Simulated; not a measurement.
**HfO2 (P2_1/c): Hf_i (6-fold void), q = +2**

Wanted: the geometry of Hf_i (6-fold void) at charge +2 in HfO2 (P2_1/c), and the states that it brings. We take a cell of 96 host atoms with 1 Hf put in.

Method: plane-wave PAW DFT, r2SCAN and PBEsol; relaxation and single points of a defect supercell at fixed charge in a uniform background.

### Step 1. The structure

The cell holds 97 atoms: 33 Hf and 64 O. Its edges and angles: a = 10.229 Å, b = 10.363 Å, c = 10.593 Å, α = 90.0°, β = 99.5°, γ = 90.0°. It derives from HfO2 (space group P2_1/c). Nearest the centre at fractional (0.435, 0.235, 0.483): Hf97 at 0.00 Å, O11 at 2.00 Å, Hf15 at 2.02 Å, O19 at 2.02 Å, O60 at 2.04 Å, O22 at 2.13 Å, O69 at 2.21 Å, O5 at 2.58 Å. The cell carries charge +2.

Known beforehand: the electronic dielectric constant, principal values (4.68, 5.06, 5.10), and the static one, principal values (15.30, 19.46, 21.76), computed on the host (DFPT, PBEsol, on the r2SCAN cell), and a cell off the functional's own equilibrium shifts the ionic part.

The cell's shortest repeat is 10.2 Å.

The total moment is held at 2 μB.

### Step 2. Relaxing the atoms, r2SCAN

Each atom starts 0.05 Å or so off its site in a random direction. Forces are taken at one point at (¼, ¼, ¼). The cell holds 2 electrons fewer than the neutral one, with a uniform background that keeps it neutral on the whole. The moment is locked at 2 μB to get this spin state; other moments, where tried, are runs of their own.

Contents of qp2_M2.relax/input.yaml:

```yaml
crystal:
  lattice:
    - [5.11472524, 0.0, 0.00439096]
    - [0.0, 5.18131434, 0.0]
    - [-0.8752188, 0.0, 5.22383757]
  atoms:
    - { symbol: Hf, position: [0.27617734, 0.45817284, 0.70826142] }
    - { symbol: Hf, position: [0.72382266, 0.95817284, 0.79173858] }
    - { symbol: Hf, position: [0.72382266, 0.54182716, 0.29173858] }
    - { symbol: Hf, position: [0.27617734, 0.04182716, 0.20826142] }
    - { symbol: O, position: [0.44799697, 0.74237157, 0.97842192] }
    - { symbol: O, position: [0.55200303, 0.24237157, 0.52157808] }
    - { symbol: O, position: [0.55200303, 0.25762843, 0.02157808] }
    - { symbol: O, position: [0.44799697, 0.75762843, 0.47842192] }
    - { symbol: O, position: [0.06994267, 0.33347536, 0.34426322] }
    - { symbol: O, position: [0.93005733, 0.83347536, 0.15573678] }
    - { symbol: O, position: [0.93005733, 0.66652464, 0.65573678] }
    - { symbol: O, position: [0.06994267, 0.16652464, 0.84426322] }
  supercell: [2, 2, 2]
  defects:
    - { interstitial: { symbol: Hf, position: [0.434648, 0.235182, 0.483403] } }
total_charge: 2
basis:
  ecutwfc: 500
  xc_grid: 2
hamiltonian:
  xc: r2scan
  pseudopotentials: { kind: paw, paw: { folder: soft_1 } }
kpoints:
  mp_grid: { grid: [1, 1, 1], shift: [0.25, 0.25, 0.25] }
magnetization:
  spin_polarized: true
  initial_magnetization: 2
  spin_locking: { lock_magnetization: hard }
scf:
  occupations: { method: fixed }
  max_iter: 100
output:
  forces: true
  charged_corrections:
    epsilon: [[5.04, 0.0, 0.14], [0.0, 5.06, 0.0], [0.14, 0.0, 4.74]]
    static_epsilon: [[21.35, 0.0, 1.58], [0.0, 19.46, 0.0], [1.58, 0.0, 15.71]]
relax:
  f_tol: 0.02
  max_steps: 80
  random_displacement: { amplitude: 0.05, seed: 8995 }
checkpoint:
  write: "../qp2_M2.relax.run"
  compress: false
  write_wavefunctions: true
  write_every: 100000
```

Run with:

```bash
> dft run input.yaml --threads 32 --pin off --max-ram 56524MiB --backend cuda --events-out ev --progress --plain --runs-dir out --max-vram 78GiB
```

Log:

```text
[... repeated set-up lines and file paths are left out, and long positions are rounded to six places ...]
Warning: This run holds its total moment fixed (magnetization.spin_locking.lock_magnetization: hard) and mixes its density by anderson or broyden (scf.mixing.algorithm, typed or taken by auto). Slabs  [...]
Engine: dft, aarch64-unknown-linux-gnu
[...]
Pseudopotential: Hf, paw, valence charge 26, recommended cutoff 500 eV (meta_gga), soft_1/Hf.paw
Pseudopotential: O, paw, valence charge 6, recommended cutoff 500 eV (meta_gga), soft_1/O.paw
Functional definition: r2SCAN
[...]
Crystal: 97 atoms, lattice volume = 1107.655 Å³
Basis set: ecut = 500 eV, 28081 PW (Γ), exchange–correlation on 150×160×160 points (8 copies of the dense FFT grid, shifted against one another)
[...]
SCF iter   2: F=—  HF=-555823.760016 eV  |F-HF|=—  |Δ(HF+E_count)|=    3.00e1  Δρ=3.46e-2 (↑3.34e-2 ↓3.46e-2)  dr2=4.32e1  dr2_τ=2.00e0  dr2_m=4.70e-1  M=2.000 μB ∫|m|=2.514 μB  β_m=1.20  ethr=3.10e-3 [...]
[...]
SCF iter  15: F=-555819.902757 eV  HF=-555819.902754 eV  |F-HF|=2.39e-6  |Δ(HF+E_count)|=   7.59e-6  Δρ=7.08e-6 (↑7.05e-6 ↓7.08e-6)  dr2=1.25e-6  dr2_τ=2.87e-8  dr2_m=9.61e-9  M=2.000 μB ∫|m|=2.088 μB [...]
SCF 1 converged in 15 iterations: F = -555819.902757 eV  dr2 = 1.25e-6
[...]
relax step   1: F+E_penalty+E_count = -555819.90275680 eV  Δ(F+E_penalty+E_count) = +0.000e0 eV  max|allowed force component| = 2.202e1 eV/Å  Δτ_max = 0.0000 Å  (15 SCF iters, dr2 threshold 1.00e-5 eV [...]
[... the SCF cycles and remarks between the steps are left out from here to the last step ...]
relax step   9: F+E_penalty+E_count = -555831.05249981 eV  Δ(F+E_penalty+E_count) = -9.408e-4 eV  max|allowed force component| = 2.176e-2 eV/Å  Δτ_max = 0.0050 Å  (9 SCF iters, accepted)
[...]
relax step  10: F+E_penalty+E_count = -555831.05263621 eV  Δ(F+E_penalty+E_count) = -1.364e-4 eV  max|allowed force component| = 3.590e-3 eV/Å  Δτ_max = 0.0014 Å  (7 SCF iters, accepted)
[...]
SCF converged after 2 iterations
[...]
```

Elapsed: 22 s, on 1 × NVIDIA GB200 with 32 threads of Arm Neoverse V2, shared host; peak memory 4.1 GiB; 71 s of CPU time.

The steps of the relaxation:

```csv
step,energy less that of the first step (eV),largest force component (eV/Å)
1,0.0000,22.0246
2,-6.7518,7.9377
3,-10.0192,4.0240
4,-10.9756,1.3214
5,-11.1130,0.3818
6,-11.1237,0.5351
7,-11.1463,0.1311
8,-11.1488,0.0531
9,-11.1497,0.0218
10,-11.1499,0.0036
```

The atoms that moved most (Å, from the sites as typed, ahead of the random displacement, the mean shift of all atoms taken out):

```csv
atom,dx,dy,dz,length
O6,0.198,0.195,0.321,0.425
Hf15,-0.221,-0.003,0.345,0.410
Hf49,0.212,0.034,-0.095,0.235
O11,0.124,0.157,-0.061,0.209
O19,0.018,-0.123,0.152,0.197
O20,-0.132,0.085,0.118,0.197
Hf97,0.027,-0.045,-0.183,0.190
Hf2,-0.032,0.180,-0.024,0.185
```

The largest force component ends at 0.0036 eV/Å, within the tolerance of 0.02 eV/Å. The energy fell by 11.15 eV, counted from the randomly displaced start.

Neighbours of Hf97 at the end:

```csv
atom,distance (Å)
O11,2.050
O60,2.085
O19,2.145
O22,2.159
O69,2.228
O6,2.310
O5,2.470
Hf15,2.598
```

### Step 3. Levels and charges at this geometry

The relaxed structure is kept and the sampling changed to a 2×2×2 shifted mesh. This run also reports how far each state near the gap is spread, and the spin density at the nuclei.

The sampling is now a 2×2×2 shifted mesh.

Contents of qp2_M2.point/input.yaml:

```yaml
crystal:
  checkpoint: "../qp2_M2.relax.run"
  host: checkpoint
total_charge: 2
basis:
  ecutwfc: 500
  xc_grid: 2
hamiltonian:
  xc: r2scan
  pseudopotentials: { kind: paw, paw: { folder: soft_1 } }
kpoints:
  mp_grid: { grid: [2, 2, 2], shift: [0.5, 0.5, 0.5] }
magnetization:
  spin_polarized: true
  initial_magnetization: 2
  spin_locking: { lock_magnetization: hard }
scf:
  occupations: { method: fermi_dirac, width: 0.01 }
  max_iter: 100
output:
  forces: true
  eigenvalues: true
  charged_corrections:
    epsilon: [[5.04, 0.0, 0.14], [0.0, 5.06, 0.0], [0.14, 0.0, 4.74]]
    static_epsilon: [[21.35, 0.0, 1.58], [0.0, 19.46, 0.0], [1.58, 0.0, 15.71]]
    defect_position: [0.434648, 0.235182, 0.483403]
  eigenstates: { localisation: true }
  populations: true
  efg: {}
  band_densities: [{ bands: [v1, v1] }, { bands: [c1, c1] }]
  write_density: true
  write_potential: true
  volumetric_format: npy
  elf: true
checkpoint:
  read: "../qp2_M2.relax.run"
  write: "../qp2_M2.point.run"
  compress: false
  write_wavefunctions: false
  write_every: 100000
```

Log:

```text
[...]
crystal.checkpoint: the structure is that of <dir>, a `relax` run, at its step 10: its result, under r2scan at a charge of 2 e; 97 atoms read, 0 with a starting moment; crystal.structure_sha256 for th [...]
Hf: output.efg is read without spin–orbit coupling, which moves field gradients at and beside such atoms by some per cent and up to a factor of two; PAW files take it under magnetization.noncollinear  [...]
[...]
Crystal: 97 atoms, lattice volume = 1107.655 Å³
Basis set: ecut = 500 eV, 28081 PW (Γ), exchange–correlation on 150×160×160 points (8 copies of the dense FFT grid, shifted against one another)
[...]
k-points: 4 of 8 (time reversal used)
[...]
SCF iter   1: F=—  HF=-555831.039064 eV  |F-HF|=—  |Δ(HF+E_count)|=         —  Δρ=2.92e-5 (↑2.92e-5 ↓1.90e-5)  dr2=1.41e-5  dr2_τ=3.20e-7  dr2_m=1.47e-6  M=2.000 μB ∫|m|=2.103 μB  β_m=1.20  ethr=2.81e [...]
[...]
SCF 1 converged in 5 iterations: F = -555831.046130 eV  dr2 = 7.10e-8
[...]
SCF converged after 5 iterations
[...]
--- Löwdin populations: 97 sites ---
[...]
spilling = 0.002646 (of n_electrons = 1240.000000)
--- Band densities, each state counted as filled ---
[...]
```

The job ended after 19 s (1 × NVIDIA GB200 with 32 threads; peak memory 5.2 GiB; 4.6 min of CPU time).

Under r2SCAN at a 2×2×2 shifted mesh the largest force component on this structure is 0.01 eV/Å.

From eigenstates.tsv, first k-point; energies on the run's zero. The participation number counts the atoms that a state is spread over, of 97; bands count from 0.

```csv
spin,band,energy (eV),occupation,participation,largest share on,share
down,613,12.519,1.00,47.7,O34,0.04
down,614,12.549,1.00,41.0,O47,0.06
down,615,12.599,1.00,54.1,O48,0.04
down,616,12.643,1.00,34.4,O93,0.07
down,617,12.829,1.00,33.3,O96,0.05
down,618,12.854,1.00,34.6,O81,0.05
down,619,16.991,0.00,10.5,Hf97,0.24
down,620,17.480,0.00,18.5,Hf97,0.17
down,621,17.882,0.00,58.7,Hf27,0.04
down,622,17.938,0.00,52.9,Hf40,0.05
down,623,18.047,0.00,55.1,Hf2,0.05
up,615,12.593,1.00,53.5,O48,0.04
up,616,12.638,1.00,35.0,O93,0.07
up,617,12.824,1.00,32.4,O96,0.06
up,618,12.849,1.00,35.5,O81,0.05
up,619,15.863,1.00,7.0,Hf97,0.30
up,620,16.276,1.00,6.8,Hf97,0.30
up,621,17.787,0.00,46.4,Hf26,0.06
up,622,17.845,0.00,53.9,Hf13,0.05
up,623,17.940,0.00,48.2,Hf26,0.06
up,624,18.049,0.00,57.3,Hf1,0.05
up,625,18.105,0.00,56.9,Hf27,0.05
```

Under r2SCAN at the first k-point of a 2×2×2 shifted mesh, the highest filled state is spin up, spread over 7 of 97 atoms, and the lowest empty one, 0.72 eV above it, is spin down, spread over 10 of 97 atoms.

The largest moments in the atoms' spheres: Hf97 0.28, Hf49 0.13, Hf15 0.13, O60 0.04, O11 0.02, O53 0.02 μB.

Contact couplings A = (2/3) μ0 ge μB gN μN ρs / (2S h), for each element's most abundant magnetic isotope:

```csv
atom,isotope,distance from the centre (Å),contact spin density (e/Å³),A (MHz)
Hf97,177Hf,0.19,3.94,52.9
Hf49,177Hf,2.90,1.35,18.2
O53,17O,3.37,0.173,-7.8
Hf50,177Hf,5.30,0.447,6.0
O5,17O,2.41,0.122,-5.5
Hf2,177Hf,2.93,-0.371,-5.0
O60,17O,2.19,0.0913,-4.1
Hf26,177Hf,3.03,-0.286,-3.8
O19,17O,2.10,0.0808,-3.6
O54,17O,4.82,0.0762,-3.4
```

### Step 4. Single point on the relaxed structure, PBEsol

PBEsol on the same structure is run to see how far the result rests on the functional, though not on the errors that semilocal functionals share; the sampling changes too, to one point at (¼, ¼, ¼), so differences hold both changes.

The sampling is now one point at (¼, ¼, ¼).

Contents of qp2_M2.pbesol/input.yaml:

```yaml
crystal:
  checkpoint: "../qp2_M2.relax.run"
  host: checkpoint
total_charge: 2
basis:
  ecutwfc: 420
  xc_grid: 2
hamiltonian:
  xc: pbesol
  pseudopotentials: { kind: paw, paw: { folder: soft_1 }, xc_functional: pbe }
kpoints:
  mp_grid: { grid: [1, 1, 1], shift: [0.25, 0.25, 0.25] }
magnetization:
  spin_polarized: true
  initial_magnetization: 2
  spin_locking: { lock_magnetization: hard }
scf:
  occupations: { method: fermi_dirac, width: 0.01 }
  max_iter: 100
output:
  forces: true
  eigenvalues: true
  charged_corrections:
    epsilon: [[5.04, 0.0, 0.14], [0.0, 5.06, 0.0], [0.14, 0.0, 4.74]]
    static_epsilon: [[21.35, 0.0, 1.58], [0.0, 19.46, 0.0], [1.58, 0.0, 15.71]]
    defect_position: [0.434648, 0.235182, 0.483403]
checkpoint:
  write: "../qp2_M2.pbesol.run"
  compress: false
  write_wavefunctions: false
  write_every: 100000
```

Log:

```text
[...]
Crystal: 97 atoms, lattice volume = 1107.655 Å³
Basis set: ecut = 420 eV, 21675 PW (Γ), exchange–correlation on 144×144×144 points (8 copies of the dense FFT grid, shifted against one another)
Bands: 746, of which v1, the nominal top of the filled ones, is band 620 counted from 1 (619 counted from 0)
[...]
spin=Collinear: Resta preconditioning applied to the charge; magnetization (m = ρ↑ − ρ↓) channel mixes plain (no charge-response kernel on spin).
SCF iter   2: F=—  HF=-550874.569234 eV  |F-HF|=—  |Δ(HF+E_count)|=    2.43e1  Δρ=3.60e-2 (↑3.35e-2 ↓3.60e-2)  dr2=4.23e1  dr2_m=2.66e0  M=2.000 μB ∫|m|=2.104 μB  β_m=0.45  ethr=3.10e-3  ⟨swp⟩=3.0  Hψ [...]
[...]
SCF iter   5: F=—  HF=-550861.181800 eV  |F-HF|=—  |Δ(HF+E_count)|=   2.29e-1  Δρ=2.61e-3 (↑2.52e-3 ↓2.61e-3)  dr2=2.88e-1  dr2_m=1.26e-3  M=2.000 μB ∫|m|=2.089 μB  β_m=0.83  ethr=6.80e-5  ⟨swp⟩=4.5   [...]
SCF iter   6: F=—  HF=-550861.238532 eV  |F-HF|=—  |Δ(HF+E_count)|=   5.67e-2  Δρ=1.06e-3 (↑1.06e-3 ↓9.82e-4)  dr2=4.35e-2  dr2_m=1.47e-4  M=2.000 μB ∫|m|=2.082 μB  β_m=0.70  ethr=2.33e-5  ⟨swp⟩=6.5   [...]
[...]
SCF 1 converged in 14 iterations: F = -550861.234746 eV  dr2 = 5.43e-8
[...]
SCF converged after 14 iterations
[...]
```

Elapsed: 4.8 s, on 1 × NVIDIA GB200 with 32 threads; peak memory 1.4 GiB.

Under PBEsol at one point at (¼, ¼, ¼) the largest force component on this structure is 0.26 eV/Å, so it isn't at rest in these settings. Filled and empty levels lie 0.17 eV apart, against 0.72 eV under r2SCAN at the same k-points.

The largest moments in the atoms' spheres: Hf97 0.26, Hf49 0.12, Hf15 0.12, O60 0.04, Hf2 0.02, O11 0.02 μB.

From the caveats of place-levels on the r2SCAN run of this state at a 2×2×2 shifted mesh, each cut to its opening words:

- charge +2 (2 μB): it parts from the run that its charge is read beside by 2 carriers, of which the mean alone is read, by the spins about the atoms: that is narrow, but one of [...]
- charge +2 (2 μB): its alignment with the host at atomic sites is doubtful: the mean over the far sites moves by +0.0535 eV from their farther parts to their nearer, more than [...]
- charge +2 (2 μB): flagged: stability check not made

### Step 5. Results

```
charge                                                                 : +2
total moment                                                           : 2.00 μB, locked in the input
energy over the lowest state of this charge, uncorrected               : 0.05 eV
energy gained in the first finished relaxation of this state as set up : 11.15 eV, from the start as set up
largest displacement from the places given at the start (r2SCAN)       : 0.42 Å
neighbours of Hf97 (r2SCAN)                                            : O 2.05, O 2.09, O 2.14, O 2.16, O 2.23, O 2.31 Å
correction by place-levels, image charge and alignment (r2SCAN)        : 1.15 eV
highest filled state at the first k-point                              : spin up, spread over 7 of 97 atoms
lowest empty state at the first k-point                                : 0.72 eV above it, spin down, spread over 10 of 97 atoms
largest contact hyperfine coupling                                     : 53 MHz (177Hf, Hf97)
```

In words: At charge +2 the cell relaxes by 11.15 eV from its start (a figure that depends in part on that start) in its first finished relaxation; after the last one (r2SCAN) atoms stand up to 0.42 Å from the places given at the start; at the first k-point the highest filled state is spread over 7 of 97 atoms and the lowest empty one lies 0.72 eV above it. place-levels (r2SCAN) holds charge +2 at 0 μB (lowest) and 2 μB (0.05 eV over the lowest), and puts (+3/+2) at 3.23 eV and (+2/+1) at 3.54 eV above the valence top, with a gap of 4.60 eV. Another run of this charge, with another spin or start, lies 0.05 eV lower under r2SCAN at a 2×2×2 shifted mesh, a margin that sampling or further relaxation can turn. The energy fell by 11.150 eV from the randomly displaced start; against the sites as typed, O6 ends farthest off, by 0.42 Å, once the mean shift is taken out. What this leaves open: r2SCAN makes the gap too small and tends to spread out bound carriers; spin–orbit coupling, which can matter with heavy atoms, is left out.

[Logs are printed without paths, hosts, clocks, repeated set-up lines and the standing remarks that a program may print on its own settings, such as how far it seeks lower states.]

[Hosts, paths, dates, database ids (printed as entryN), source tags and the programs' standing remarks are cut or masked in the printed files.]

[A defect's name tells the site on which it was built; relaxed atoms can leave that site.]

[For some hosts the program warned that the k-mesh of the response run may be too coarse for force constants and the static dielectric constant; such warnings are not shown here.]
